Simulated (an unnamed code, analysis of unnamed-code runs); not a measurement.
# H_O in Al2O3 (R-3c), charge +1, part 2 of 2

Aim: the structure, spin and electronic states of H_O in Al2O3 (R-3c) with charge +1. The model is a cell of 80 host atoms with 1 O taken out and 1 H put in.

unnamed code; plane-wave PAW DFT, r2SCAN; relaxation and single points of a defect supercell at fixed charge in a uniform background.

So far: Set-up; Geometry, r2SCAN.

## Step 3: Single point

Level of this step: plane-wave PAW DFT, r2SCAN; single point of a charged defect supercell on the structure relaxed with r2SCAN (unnamed code).

This run also reports how far each state near the gap is spread.

Contents of qp1.point/input.yaml:

```yaml
crystal:
  checkpoint: "../qp1.relax_smeared.run"
  host: checkpoint
total_charge: 1
basis:
  ecutwfc: 500
  xc_grid: 2
hamiltonian:
  xc: r2scan
kpoints:
  mp_grid: { grid: [1, 1, 1] }
scf:
  occupations: { method: fermi_dirac, width: 0.01 }
  max_iter: 100
output:
  forces: true
  eigenvalues: true
  charged_corrections:
    epsilon: [3.26, 3.26, 3.22]
    static_epsilon: [9.13, 9.13, 11.02]
    defect_position: [0.528174, 0.375, 0.721826]
  eigenstates: { localisation: true }
  populations: true
  band_densities: [{ bands: [v1, v1] }, { bands: [c1, c1] }]
  write_density: true
  write_potential: true
  volumetric_format: npy
checkpoint:
  read: "../qp1.relax_smeared.run"
  write: "../qp1.point.run"
  compress: false
  write_wavefunctions: false
  write_every: 100000
```

On the command line:

```
$ dft run input.yaml --threads 4 --pin off --max-ram 14131MiB --backend cpu --events-out ev --progress --plain --runs-dir out
```

Numbers of over 12 decimals in the logs are rounded to 6 here.

Log:

```text
[...]
Warning: the atoms were moved onto the symmetric positions of the space group found under crystal.symmetry.tolerance 1.0e-5 (fractional; [...]
Warning: checkpoint.read: the run can stay near the saved state's solution: 67 site(s) moved relative to the saved geometry (max |Δs| = 5.000e-6 fractional); [...]
crystal.checkpoint: the structure is that of <dir>, a `relax` run, at its step 6: its result, under r2scan at a charge of 1 e; 80 atoms read, 0 with a starting moment; crystal.structure_sha256 for this input is
[...]
Crystal: 80 atoms, lattice volume = 679.633 Å³
Basis set: ecut = 500 eV, 17281 PW (Γ), exchange–correlation on 150×150×150 points (8 copies of the dense FFT grid, shifted against one another)
Bands: 269, of which v1, the nominal top of the filled ones, is band 189 counted from 1 (188 counted from 0)
Symmetry: 2 space group operations
[...]
k-points: 1
[...]
SCF iter   2: F=-44179.721692 eV  HF=-44179.721692 eV  |F-HF|=2.33e-10  |Δ(HF+E_count)|=   1.24e-5  Δρ=7.61e-7  dr2=2.88e-9  dr2_τ=3.31e-10  ethr=2.07e-12  ⟨swp⟩=20.0  Hψ=2170  notcnv=0
SCF 1 converged in 2 iterations: F = -44179.721692 eV  dr2 = 2.88e-9
[...]
SCF converged after 2 iterations
Free energy (F): -44179.721692 eV
[...]
Internal energy: -44179.721692 eV  (E = F + TS)
E sigma→0 (E₀):  -44179.721692 eV
Fermi energy:    10.884596 eV
[...]
--- Forces (eV/Å), atoms counted from 1 ---
  atom   1  Al     0.00009132     0.00034124     0.00015631
  atom   2  Al     0.00001332     0.00033907     0.00026159
  [... 3 atoms left out ...]
  atom   6  O     -0.00007352     0.00107766     0.00055130
  [... 4 atoms left out ...]
  atom  11  Al    -0.00017448     0.00088905    -0.00248198
  [... 1 atom left out ...]
  atom  13  Al     0.00085718     0.00029342     0.00248198
  [... 4 atoms left out ...]
  atom  18  O     -0.00036687    -0.00006770    -0.00041136
  [... 19 atoms left out ...]
  atom  38  O      0.00012480    -0.00035157     0.00041136
  atom  39  O      0.00097005     0.00047516    -0.00055130
  [... 12 atoms left out ...]
  atom  52  Al    -0.00144181    -0.00116126     0.00154132
  [... 4 atoms left out ...]
  atom  57  O     -0.00027880     0.00037376     0.00007935
  [... 2 atoms left out ...]
  atom  60  H      0.00003955     0.00006850    -0.00000000
  [... 13 atoms left out ...]
  atom  74  Al    -0.00028477    -0.00182928    -0.00154132
  [... 6 atoms left out ...]
  max |Σ_I F_I| component: 7.54e-4 eV/Å
[...]
F Makov-Payne    = n/a  (the rows are of the electrons' constant alone; dft place-levels tells what screens the charge)
[...]
--- Band table (eV) ---
[...]
--- Löwdin populations: 80 sites ---
  site symbol       q [e]
     0     Al      1.6374
     1     Al      1.6378
  [... 3 atoms left out ...]
     5      O      6.8260
  [... 4 atoms left out ...]
    10     Al      1.6458
  [... 1 atom left out ...]
    12     Al      1.6458
  [... 4 atoms left out ...]
    17      O      6.8240
  [... 19 atoms left out ...]
    37      O      6.8240
    38      O      6.8260
  [... 12 atoms left out ...]
    51     Al      1.6858
  [... 4 atoms left out ...]
    56      O      6.8350
  [... 2 atoms left out ...]
    59      H      1.2673
  [... 13 atoms left out ...]
    73     Al      1.6858
  [... 6 atoms left out ...]
  spilling = 0.008133 (of n_electrons = 378.000000)
--- Band densities, each state counted as filled ---
  window                                       electrons  max residual (eV)  cut levels
  bands: [v1, v1]                               2.000000             1.3e-9           0
  bands: [c1, c1]                               2.000000             7.1e-5           0
```

Elapsed: 13 s, on 4 threads of Arm Neoverse V1, shared host; peak memory 1.2 GiB.

From eigenstates.tsv, first k-point; energies on the run's zero. The participation number counts the atoms that a state is spread over, of 80; bands count from 0.

| spin | band | energy (eV) | occupation | participation | largest share on | share |
| --- | --- | --- | --- | --- | --- | --- |
| both | 183 | 7.008 | 2.00 | 24.4 | O10 | 0.09 |
| both | 184 | 7.009 | 2.00 | 32.3 | O40 | 0.08 |
| both | 185 | 7.025 | 2.00 | 23.5 | O28 | 0.08 |
| both | 186 | 7.182 | 2.00 | 44.7 | O49 | 0.04 |
| both | 187 | 7.183 | 2.00 | 46.3 | O29 | 0.04 |
| both | 188 | 7.235 | 2.00 | 45.5 | O40 | 0.04 |
| both | 189 | 14.534 | 0.00 | 78.8 | O25 | 0.01 |
| both | 190 | 14.719 | 0.00 | 7.4 | H60 | 0.29 |
| both | 191 | 15.272 | 0.00 | 9.0 | H60 | 0.27 |
| both | 192 | 15.902 | 0.00 | 11.1 | H60 | 0.25 |
| both | 193 | 16.961 | 0.00 | 60.7 | O40 | 0.03 |

Under r2SCAN at the zone centre alone, the highest filled state is spread over 46 of 80 atoms, and the lowest empty one, 7.30 eV above it, is spread over 79 of 80 atoms.

Valence electrons by atom (Löwdin), nearest atoms first, with the excess over far atoms of the same element, which can also hold differences between inequivalent host sites (the log counts sites from 0):

| atom | distance from the centre (Å) | electrons | excess |
| --- | --- | --- | --- |
| H60 | 0.11 | 1.267 | - |
| Al74 | 1.96 | 1.686 | 0.049 |
| Al52 | 1.96 | 1.686 | 0.049 |
| Al11 | 2.08 | 1.646 | 0.009 |
| Al13 | 2.08 | 1.646 | 0.009 |
| O39 | 2.47 | 6.826 | -0.007 |
| O6 | 2.47 | 6.826 | -0.007 |
| O38 | 2.59 | 6.824 | -0.009 |

Smooth density of the highest filled band in the ac plane at fractional y = 0.375, through the centre, with atoms of Al and O and H within 0.45 Å of it.

Values in Å⁻³, 13 rows by 16 columns, each cell a mean:
```
0.001 0.001 0.000 0.000 0.000 0.000 0.000 0.000 0.000 0.001 0.001 0.000 0.000 0.001 0.001 0.000
0.001 0.001 0.000 0.000 0.000 0.000 0.000 0.000 0.000 0.000 0.001 0.000 0.001 0.001 0.001 0.002
0.019 0.003 0.000 0.000 0.000 0.000 0.000 0.000 0.000 0.000 0.000 0.000 0.000 0.001 0.001 0.004
0.059 0.019 0.001 0.000 0.000 0.000 0.000 0.000 0.000 0.000 0.000 0.000 0.001 0.001 0.001 0.013
0.013 0.005 0.000 0.000 0.001 0.001 0.000 0.000 0.000 0.000 0.000 0.000 0.000 0.000 0.000 0.002
0.000 0.001 0.000 0.000 0.000 0.001 0.000 0.000 0.000 0.000 0.000 0.000 0.000 0.000 0.000 0.000
0.001 0.004 0.001 0.000 0.000 0.001 0.001 0.000 0.001 0.000 0.000 0.000 0.000 0.001 0.000 0.000
0.000 0.001 0.001 0.000 0.001 0.001 0.001 0.000 0.001 0.000 0.000 0.000 0.001 0.000 0.001 0.000
0.004 0.001 0.000 0.000 0.001 0.001 0.001 0.002 0.003 0.000 0.000 0.000 0.000 0.001 0.001 0.002
0.047 0.020 0.001 0.000 0.000 0.000 0.003 0.014 0.037 0.016 0.000 0.000 0.000 0.000 0.002 0.013
0.049 0.015 0.002 0.000 0.000 0.001 0.001 0.009 0.037 0.014 0.002 0.001 0.004 0.001 0.000 0.011
0.002 0.002 0.000 0.000 0.000 0.000 0.000 0.000 0.001 0.001 0.000 0.000 0.002 0.002 0.000 0.000
0.000 0.000 0.000 0.000 0.000 0.000 0.000 0.000 0.000 0.000 0.000 0.000 0.000 0.001 0.000 0.000
```
Columns run along a (10.3 Å), rows up along c (10.3 Å). Atoms in or near the plane, at fractional coordinates: Al at (0.43, 0.43), Al at (0.32, 0.33), O at (0.03, 0.22), Al at (0.42, 0.94), Al at (0.31, 0.83), O at (0.03, 0.72), Al at (0.93, 0.43), Al at (0.82, 0.32), O at (0.53, 0.22), Al at (0.92, 0.93), Al at (0.82, 0.82), H at (0.54, 0.71).

Smooth density of the lowest empty band in the ac plane at fractional y = 0.375, through the centre, with atoms of Al and O and H within 0.45 Å of it.

Ten steps, logarithmic in the rise over the least value, from '0' (0.00 × 1e-2 Å⁻³) to '9' (3.50 × 1e-2 Å⁻³), each cell a mean:
```
41113444345544431124443344444
42112454444554431113454445544
54312455554554442113455555554
44444555555443333223555555443
32445555445420111123555445413
87334555444422565202344444426
99723433233322699630123334425
68732432111220489852001113442
22312443110121146763001111343
43334454322333102442001223344
43344544444554320010002345554
32234444445555431000012355555
41112444345544431012333345544
43111344445554432013444455544
54311345455555443113555555555
45443455455543444334555555444
33444555445422323444555445412
76334444445424775234444445425
99723432234543898524332245535
68842432112443488613321113442
23412443111344323213432111444
43334554322345443334443222344
44445554444555544445544444555
42234544445555532344444445555
```
Columns run along a (10.3 Å), rows up along c (10.3 Å). Atoms in or near the plane, at fractional coordinates: Al at (0.43, 0.43), Al at (0.32, 0.33), O at (0.03, 0.22), Al at (0.42, 0.94), Al at (0.31, 0.83), O at (0.03, 0.72), Al at (0.93, 0.43), Al at (0.82, 0.32), O at (0.53, 0.22), Al at (0.92, 0.93), Al at (0.82, 0.82), H at (0.54, 0.71).

Electrostatic potential energy in the ac plane at fractional y = 0.375, through the centre, with atoms of Al and O and H within 0.45 Å of it. With pseudopotentials it is smooth inside the atoms' cores, unlike the true potential.

Ten even steps from '0' (-20 eV) to '9' (13 eV), each cell a mean:
```
68899999985444478899999874443
46788877887544357789877885444
36888754567754357888754577543
67899743445787678998644446776
58999863443688888999854544774
01799986433578768999975443660
00189998755678602899998655672
30069999878889952699999788898
97689999978999998899999889999
99999999998899999999999988999
99999999987678999999999976689
89999999985335799999999864346
58899999985344478899999974443
36789877887445357789877885444
35889754467754347898754577644
67899853445776667998644446776
58999974454576468999854544775
01799986443473004999975443560
00189999765576000499998655672
30059999878889610289999788888
97689999988999986799999889999
99999999988899999999999988999
99999999986568999999999876689
89999999974334799999999864346
```
Columns run along a (10.3 Å; values clipped at the 3rd and 97th percentile), rows up along c (10.3 Å). Atoms in or near the plane, at fractional coordinates: Al at (0.43, 0.43), Al at (0.32, 0.33), O at (0.03, 0.22), Al at (0.42, 0.94), Al at (0.31, 0.83), O at (0.03, 0.72), Al at (0.93, 0.43), Al at (0.82, 0.32), O at (0.53, 0.22), Al at (0.92, 0.93), Al at (0.82, 0.82), H at (0.54, 0.71).

From the caveats of place-levels on the r2SCAN run of this state at the zone centre alone, each cut to its opening words:

- charge +1: it parts from the run at its places by a charge that spreads by about 3.3 Å along one vector (1.4 Å or more is wide), by its potential at epsilon [3.26, 3.26, [...]
- charge +1: its only k-point is the zone centre, where a defect's energies can be off by tenths of an eV or more

## Step 4: Summary of results

| Property | Result |
| --- | --- |
| charge | +1 |
| total moment | none, the run has no spin polarisation |
| energy gained in the first finished relaxation of this state as set up | 2.89 eV, from the randomly displaced start |
| largest displacement from the ideal sites | 0.11 Å |
| neighbours of H60 | Al 1.91, Al 1.91, Al 2.16, Al 2.16, O 2.56, O 2.56, O 2.61, O 2.61 Å |
| move of H60 off its site | 0.11 Å |
| highest filled state at the first k-point | spread over 46 of 80 atoms |
| lowest empty state at the first k-point | 7.30 eV above it, spread over 79 of 80 atoms |

At charge +1 the cell relaxes by 2.89 eV from its start (a figure that depends in part on that start) in its first finished relaxation; after the last one (r2SCAN) atoms stand up to 0.11 Å from the ideal sites; at the first k-point the highest filled state is spread over 46 of 80 atoms and the lowest empty one lies 7.30 eV above it. place-levels (r2SCAN) holds charge +1 at 0 μB, and puts (+1/0) at 6.24 eV above the valence top, with a gap of 7.14 eV. The energy fell by 2.890 eV from the randomly displaced start; against the sites as typed, H60 ends farthest off, by 0.11 Å, once the mean shift is taken out. Against a neutral run at the same places, place-levels reads the difference in charge as wide (3.31 Å where it is widest against the cell, wide from 1.36 Å); the carrier so read can be that of either run. What this leaves open: sampling at the zone centre alone can move energies of charged and open-shell states by tenths of an eV or more in cells of this size; r2SCAN makes the gap too small and tends to spread out bound carriers.

[Logs are printed without paths, hosts, clocks, repeated set-up lines and the standing remarks that a program may print on its own settings, such as how far it seeks lower states.]

[Hosts, paths, dates, database ids (printed as entryN), source tags and the programs' standing remarks are cut or masked in the printed files.]

[A defect's name tells the site on which it was built; relaxed atoms can leave that site.]

[For some hosts the program warned that the k-mesh of the response run may be too coarse for force constants and the static dielectric constant; such warnings are not shown here.]
